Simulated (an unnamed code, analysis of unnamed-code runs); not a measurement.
**Al3GaN4 (Pm), nudged elastic band: V_N hop (3.1 Å) (q = 0)**

Wanted: path and barrier of a jump of N in Al3GaN4 (Pm) at charge 0. The case: V_N hop (3.1 Å), in a cell of 96 host atoms with 1 N taken out.

Program: the unnamed code. Level of theory: plane-wave PAW DFT, PBEsol; nudged elastic band between two relaxed defect structures. Results are calculated unless marked as measured.

**1. The starting structure**

The cell holds 95 atoms: 36 Al, 12 Ga and 47 N. Cell: a = 10.087 Å, b = 9.390 Å, c = 10.836 Å, α = 90.0°, β = 90.0°, γ = 90.0°. It derives from Al3GaN4 (space group Pm). Nearest the centre at fractional (0.558, 0.583, 0.708): Al90 at 1.08 Å, N92 at 1.56 Å, Al75 at 2.46 Å, Al74 at 2.47 Å, Ga91 at 2.48 Å, Al73 at 2.49 Å, N48 at 2.66 Å, N77 at 2.71 Å.

The cell's shortest repeat is 9.4 Å.

**2. Relaxation of the start point, charge 0**

A barrier is counted from a minimum, so both ends are relaxed first. Small random displacements break the symmetry of the ideal sites, so that the defect can distort if it gains by it. The cell holds an odd number of electrons, so the run is spin-polarised with the moment held at 1 μB.

Contents of q0_M1.start/input.yaml:

```yaml
crystal:
  lattice:
    - [10.08692303, 0.0, 0.00025291]
    - [0.0, 9.39015873, 0.0]
    - [-0.00644803, 0.0, 10.83602103]
  atoms:
    - { symbol: Al, position: [0.25011431, 0.16666667, 0.08366544] }
    - { symbol: Al, position: [0.00045971, 0.16666667, 0.41740264] }
    - { symbol: Al, position: [0.00054365, 0.0, 0.16584605] }
    - { symbol: Ga, position: [0.24970977, 0.0, 0.33310103] }
    - { symbol: "N", position: [0.05558724, 0.0, 0.33316332] }
    - { symbol: "N", position: [0.06122767, 0.16666667, 0.08357752] }
    - { symbol: "N", position: [0.31256197, 0.16666667, 0.4200968] }
    - { symbol: "N", position: [0.31159519, 0.0, 0.16314769] }
    - { symbol: Al, position: [0.25011431, 0.16666667, 0.58366544] }
    - { symbol: Al, position: [0.00045971, 0.16666667, 0.91740264] }
    - { symbol: Al, position: [0.00054365, 0.0, 0.66584605] }
    - { symbol: Ga, position: [0.24970977, 0.0, 0.83310103] }
    - { symbol: "N", position: [0.05558724, 0.0, 0.83316332] }
    - { symbol: "N", position: [0.06122767, 0.16666667, 0.58357752] }
    - { symbol: "N", position: [0.31256197, 0.16666667, 0.9200968] }
    - { symbol: "N", position: [0.31159519, 0.0, 0.66314769] }
    - { symbol: Al, position: [0.25011431, 0.5, 0.08366544] }
    - { symbol: Al, position: [0.00045971, 0.5, 0.41740264] }
    - { symbol: Al, position: [0.00054365, 0.33333333, 0.16584605] }
    - { symbol: Ga, position: [0.24970977, 0.33333333, 0.33310103] }
    - { symbol: "N", position: [0.05558724, 0.33333333, 0.33316332] }
    - { symbol: "N", position: [0.06122767, 0.5, 0.08357752] }
    - { symbol: "N", position: [0.31256197, 0.5, 0.4200968] }
    - { symbol: "N", position: [0.31159519, 0.33333333, 0.16314769] }
    - { symbol: Al, position: [0.25011431, 0.5, 0.58366544] }
    - { symbol: Al, position: [0.00045971, 0.5, 0.91740264] }
    - { symbol: Al, position: [0.00054365, 0.33333333, 0.66584605] }
    - { symbol: Ga, position: [0.24970977, 0.33333333, 0.83310103] }
    - { symbol: "N", position: [0.05558724, 0.33333333, 0.83316332] }
    - { symbol: "N", position: [0.06122767, 0.5, 0.58357752] }
    - { symbol: "N", position: [0.31256197, 0.5, 0.9200968] }
    - { symbol: "N", position: [0.31159519, 0.33333333, 0.66314769] }
    - { symbol: Al, position: [0.25011431, 0.83333333, 0.08366544] }
    - { symbol: Al, position: [0.00045971, 0.83333333, 0.41740264] }
    - { symbol: Al, position: [0.00054365, 0.66666667, 0.16584605] }
    - { symbol: Ga, position: [0.24970977, 0.66666667, 0.33310103] }
    - { symbol: "N", position: [0.05558724, 0.66666667, 0.33316332] }
    - { symbol: "N", position: [0.06122767, 0.83333333, 0.08357752] }
    - { symbol: "N", position: [0.31256197, 0.83333333, 0.4200968] }
    - { symbol: "N", position: [0.31159519, 0.66666667, 0.16314769] }
    - { symbol: Al, position: [0.25011431, 0.83333333, 0.58366544] }
    - { symbol: Al, position: [0.00045971, 0.83333333, 0.91740264] }
    - { symbol: Al, position: [0.00054365, 0.66666667, 0.66584605] }
    - { symbol: Ga, position: [0.24970977, 0.66666667, 0.83310103] }
    - { symbol: "N", position: [0.05558724, 0.66666667, 0.83316332] }
    - { symbol: "N", position: [0.06122767, 0.83333333, 0.58357752] }
    - { symbol: "N", position: [0.31256197, 0.83333333, 0.9200968] }
    - { symbol: "N", position: [0.31159519, 0.66666667, 0.66314769] }
    - { symbol: Al, position: [0.75011431, 0.16666667, 0.08366544] }
    - { symbol: Al, position: [0.50045971, 0.16666667, 0.41740264] }
    - { symbol: Al, position: [0.50054365, 0.0, 0.16584605] }
    - { symbol: Ga, position: [0.74970977, 0.0, 0.33310103] }
    - { symbol: "N", position: [0.55558724, 0.0, 0.33316332] }
    - { symbol: "N", position: [0.56122767, 0.16666667, 0.08357752] }
    - { symbol: "N", position: [0.81256197, 0.16666667, 0.4200968] }
    - { symbol: "N", position: [0.81159519, 0.0, 0.16314769] }
    - { symbol: Al, position: [0.75011431, 0.16666667, 0.58366544] }
    - { symbol: Al, position: [0.50045971, 0.16666667, 0.91740264] }
    - { symbol: Al, position: [0.50054365, 0.0, 0.66584605] }
    - { symbol: Ga, position: [0.74970977, 0.0, 0.83310103] }
    - { symbol: "N", position: [0.55558724, 0.0, 0.83316332] }
    - { symbol: "N", position: [0.56122767, 0.16666667, 0.58357752] }
    - { symbol: "N", position: [0.81256197, 0.16666667, 0.9200968] }
    - { symbol: "N", position: [0.81159519, 0.0, 0.66314769] }
    - { symbol: Al, position: [0.75011431, 0.5, 0.08366544] }
    - { symbol: Al, position: [0.50045971, 0.5, 0.41740264] }
    - { symbol: Al, position: [0.50054365, 0.33333333, 0.16584605] }
    - { symbol: Ga, position: [0.74970977, 0.33333333, 0.33310103] }
    - { symbol: "N", position: [0.55558724, 0.33333333, 0.33316332] }
    - { symbol: "N", position: [0.56122767, 0.5, 0.08357752] }
    - { symbol: "N", position: [0.81256197, 0.5, 0.4200968] }
    - { symbol: "N", position: [0.81159519, 0.33333333, 0.16314769] }
    - { symbol: Al, position: [0.75011431, 0.5, 0.58366544] }
    - { symbol: Al, position: [0.50045971, 0.5, 0.91740264] }
    - { symbol: Al, position: [0.50054365, 0.33333333, 0.66584605] }
    - { symbol: Ga, position: [0.74970977, 0.33333333, 0.83310103] }
    - { symbol: "N", position: [0.55558724, 0.33333333, 0.83316332] }
    - { symbol: "N", position: [0.81256197, 0.5, 0.9200968] }
    - { symbol: "N", position: [0.81159519, 0.33333333, 0.66314769] }
    - { symbol: Al, position: [0.75011431, 0.83333333, 0.08366544] }
    - { symbol: Al, position: [0.50045971, 0.83333333, 0.41740264] }
    - { symbol: Al, position: [0.50054365, 0.66666667, 0.16584605] }
    - { symbol: Ga, position: [0.74970977, 0.66666667, 0.33310103] }
    - { symbol: "N", position: [0.55558724, 0.66666667, 0.33316332] }
    - { symbol: "N", position: [0.56122767, 0.83333333, 0.08357752] }
    - { symbol: "N", position: [0.81256197, 0.83333333, 0.4200968] }
    - { symbol: "N", position: [0.81159519, 0.66666667, 0.16314769] }
    - { symbol: Al, position: [0.75011431, 0.83333333, 0.58366544] }
    - { symbol: Al, position: [0.50045971, 0.83333333, 0.91740264] }
    - { symbol: Al, position: [0.50054365, 0.66666667, 0.66584605] }
    - { symbol: Ga, position: [0.74970977, 0.66666667, 0.83310103] }
    - { symbol: "N", position: [0.55558724, 0.66666667, 0.83316332] }
    - { symbol: "N", position: [0.56122767, 0.83333333, 0.58357752] }
    - { symbol: "N", position: [0.81256197, 0.83333333, 0.9200968] }
    - { symbol: "N", position: [0.81159519, 0.66666667, 0.66314769] }
basis:
  ecutwfc: 420
  xc_grid: 2
hamiltonian:
  xc: pbesol
kpoints:
  mp_grid: { grid: [1, 1, 1], shift: [0.25, 0.25, 0.25] }
magnetization:
  spin_polarized: true
  initial_magnetization: 1
  spin_locking: { lock_magnetization: hard }
scf:
  occupations: { method: fixed }
  max_iter: 150
output:
  forces: true
relax:
  f_tol: 0.02
  max_steps: 70
  random_displacement: { amplitude: 0.03, seed: 6975 }
```

Launch:

```bash
$ dft run input.yaml --threads 32 --pin off --max-ram 84787MiB --backend cuda --events-out ev --progress --plain --runs-dir out --max-vram 78GiB
```

What it wrote:

```text
[... repeated set-up lines and file paths are left out, and long positions are rounded to six places ...]
[...]
Engine: dft, aarch64-unknown-linux-gnu
[...]
Pseudopotential: Al, paw, valence charge 3, recommended cutoff 420 eV (normal), Al.paw
Pseudopotential: Ga, paw, valence charge 13, recommended cutoff 420 eV (normal), Ga.paw
Pseudopotential: N, paw, valence charge 5, recommended cutoff 420 eV (normal), N.paw
Functional definition: PBEsol
[...]
Crystal: 95 atoms, lattice volume = 1026.364 Å³
Basis set: ecut = 420 eV, 20007 PW (Γ), exchange–correlation on 144×128×150 points (8 copies of the dense FFT grid, shifted against one another)
Bands: 345, of which v1, the nominal top of the filled ones, is band 250 counted from 1 (249 counted from 0)
[...]
SCF iter  10: F=-81702.730883 eV  HF=-81702.730886 eV  |F-HF|=3.25e-6  |Δ(HF+E_count)|=   8.55e-7  Δρ=9.72e-6 (↑9.72e-6 ↓8.98e-6)  dr2=3.65e-6  dr2_m=2.59e-8  M=1.000 μB ∫|m|=1.045 μB  ethr=2.00e-9  ⟨ [...]
SCF 1 converged in 10 iterations: F = -81702.730883 eV  dr2 = 3.65e-6
[...]
relax step   1: F+E_penalty+E_count = -81702.73088312 eV  Δ(F+E_penalty+E_count) = +0.000e0 eV  max|allowed force component| = 9.472e-1 eV/Å  Δτ_max = 0.0000 Å  (10 SCF iters, dr2 threshold 1.00e-5 eV [...]
[... the SCF cycles and remarks between the steps are left out from here to the last step ...]
relax step   9: F+E_penalty+E_count = -81703.75297615 eV  Δ(F+E_penalty+E_count) = +4.077e-3 eV  max|allowed force component| = 1.816e-1 eV/Å  Δτ_max = 0.0750 Å  (8 SCF iters, dr2 threshold 1.83e-6 eV [...]
[...]
relax step  12: F+E_penalty+E_count = -81703.76800262 eV  Δ(F+E_penalty+E_count) = -7.171e-4 eV  max|allowed force component| = 3.949e-2 eV/Å  Δτ_max = 0.0115 Å  (5 SCF iters, dr2 threshold 1.74e-6 eV [...]
[...]
SCF 14 converged in 2 iterations: F = -81703.768568 eV  dr2 = 2.14e-8
[...]
```

The job ended after 8.9 s (1 × NVIDIA GB200 with 32 threads of Arm Neoverse V2, shared host; peak memory 1.6 GiB).

Relaxation path:

| step | energy less that of the first step (eV) | largest force component (eV/Å) |
| --- | --- | --- |
| 1 | 0.0000 | 0.9472 |
| 3 | -0.9489 | 0.4152 |
| 5 | -0.9977 | 0.1543 |
| 7 | -0.8339 | 1.0032 |
| 9 | -1.0221 | 0.1816 |
| 11 | -1.0364 | 0.0536 |
| 13 | -1.0377 | 0.0058 |
| 14 | -1.0377 | 0.0058 |

Relaxation steps 7, 9 were tried and not accepted.

The atoms that moved most (Å, from the sites as typed, ahead of the random displacement, the mean shift of all atoms taken out):

| atom | dx | dy | dz | length |
| --- | --- | --- | --- | --- |
| Al73 | -0.014 | -0.001 | -0.105 | 0.106 |
| Al90 | -0.045 | -0.067 | 0.063 | 0.103 |
| Al75 | -0.045 | 0.069 | 0.061 | 0.103 |
| Al66 | 0.101 | -0.001 | -0.001 | 0.101 |
| N71 | 0.068 | 0.000 | -0.070 | 0.098 |
| N23 | 0.073 | 0.000 | 0.033 | 0.080 |
| N62 | -0.021 | 0.047 | 0.023 | 0.056 |
| N93 | -0.022 | -0.046 | 0.020 | 0.055 |

Neighbours of N92 at the end:

| atom | distance (Å) |
| --- | --- |
| Al89 | 1.884 |
| Al90 | 1.891 |
| Al74 | 1.892 |
| Ga91 | 1.951 |
| N47 | 3.052 |
| N31 | 3.066 |
| N85 | 3.103 |
| N70 | 3.107 |
| N93 | 3.111 |
| Ga44 | 3.112 |
| N61 | 3.114 |
| N48 | 3.124 |
| N94 | 3.141 |
| N78 | 3.158 |
| N77 | 3.160 |

Read from the output:

```yaml
free_energy: -81703.7686 eV
total_moment: 1 μB
integral_of_the_absolute_spin_density: 1.087 μB
spin_contamination: 0.004319
r_m_s_move_of_the_farther_half_of_the_atoms: 0.01731 Å
largest_move_from_the_ideal_geometry_of_this_structure_a_common_shift_of_the_far_atoms_taken_out: 0.1083 Å
```

The relaxation gained 1.038 eV and ended with a largest force component of 0.0058 eV/Å.

(Continued in part 2 of 3.)

[Logs are printed without paths, hosts, clocks, repeated set-up lines and the standing remarks that a program may print on its own settings, such as how far it seeks lower states.]

[Hosts, paths, dates, database ids (printed as entryN), source tags and the programs' standing remarks are cut or masked in the printed files.]
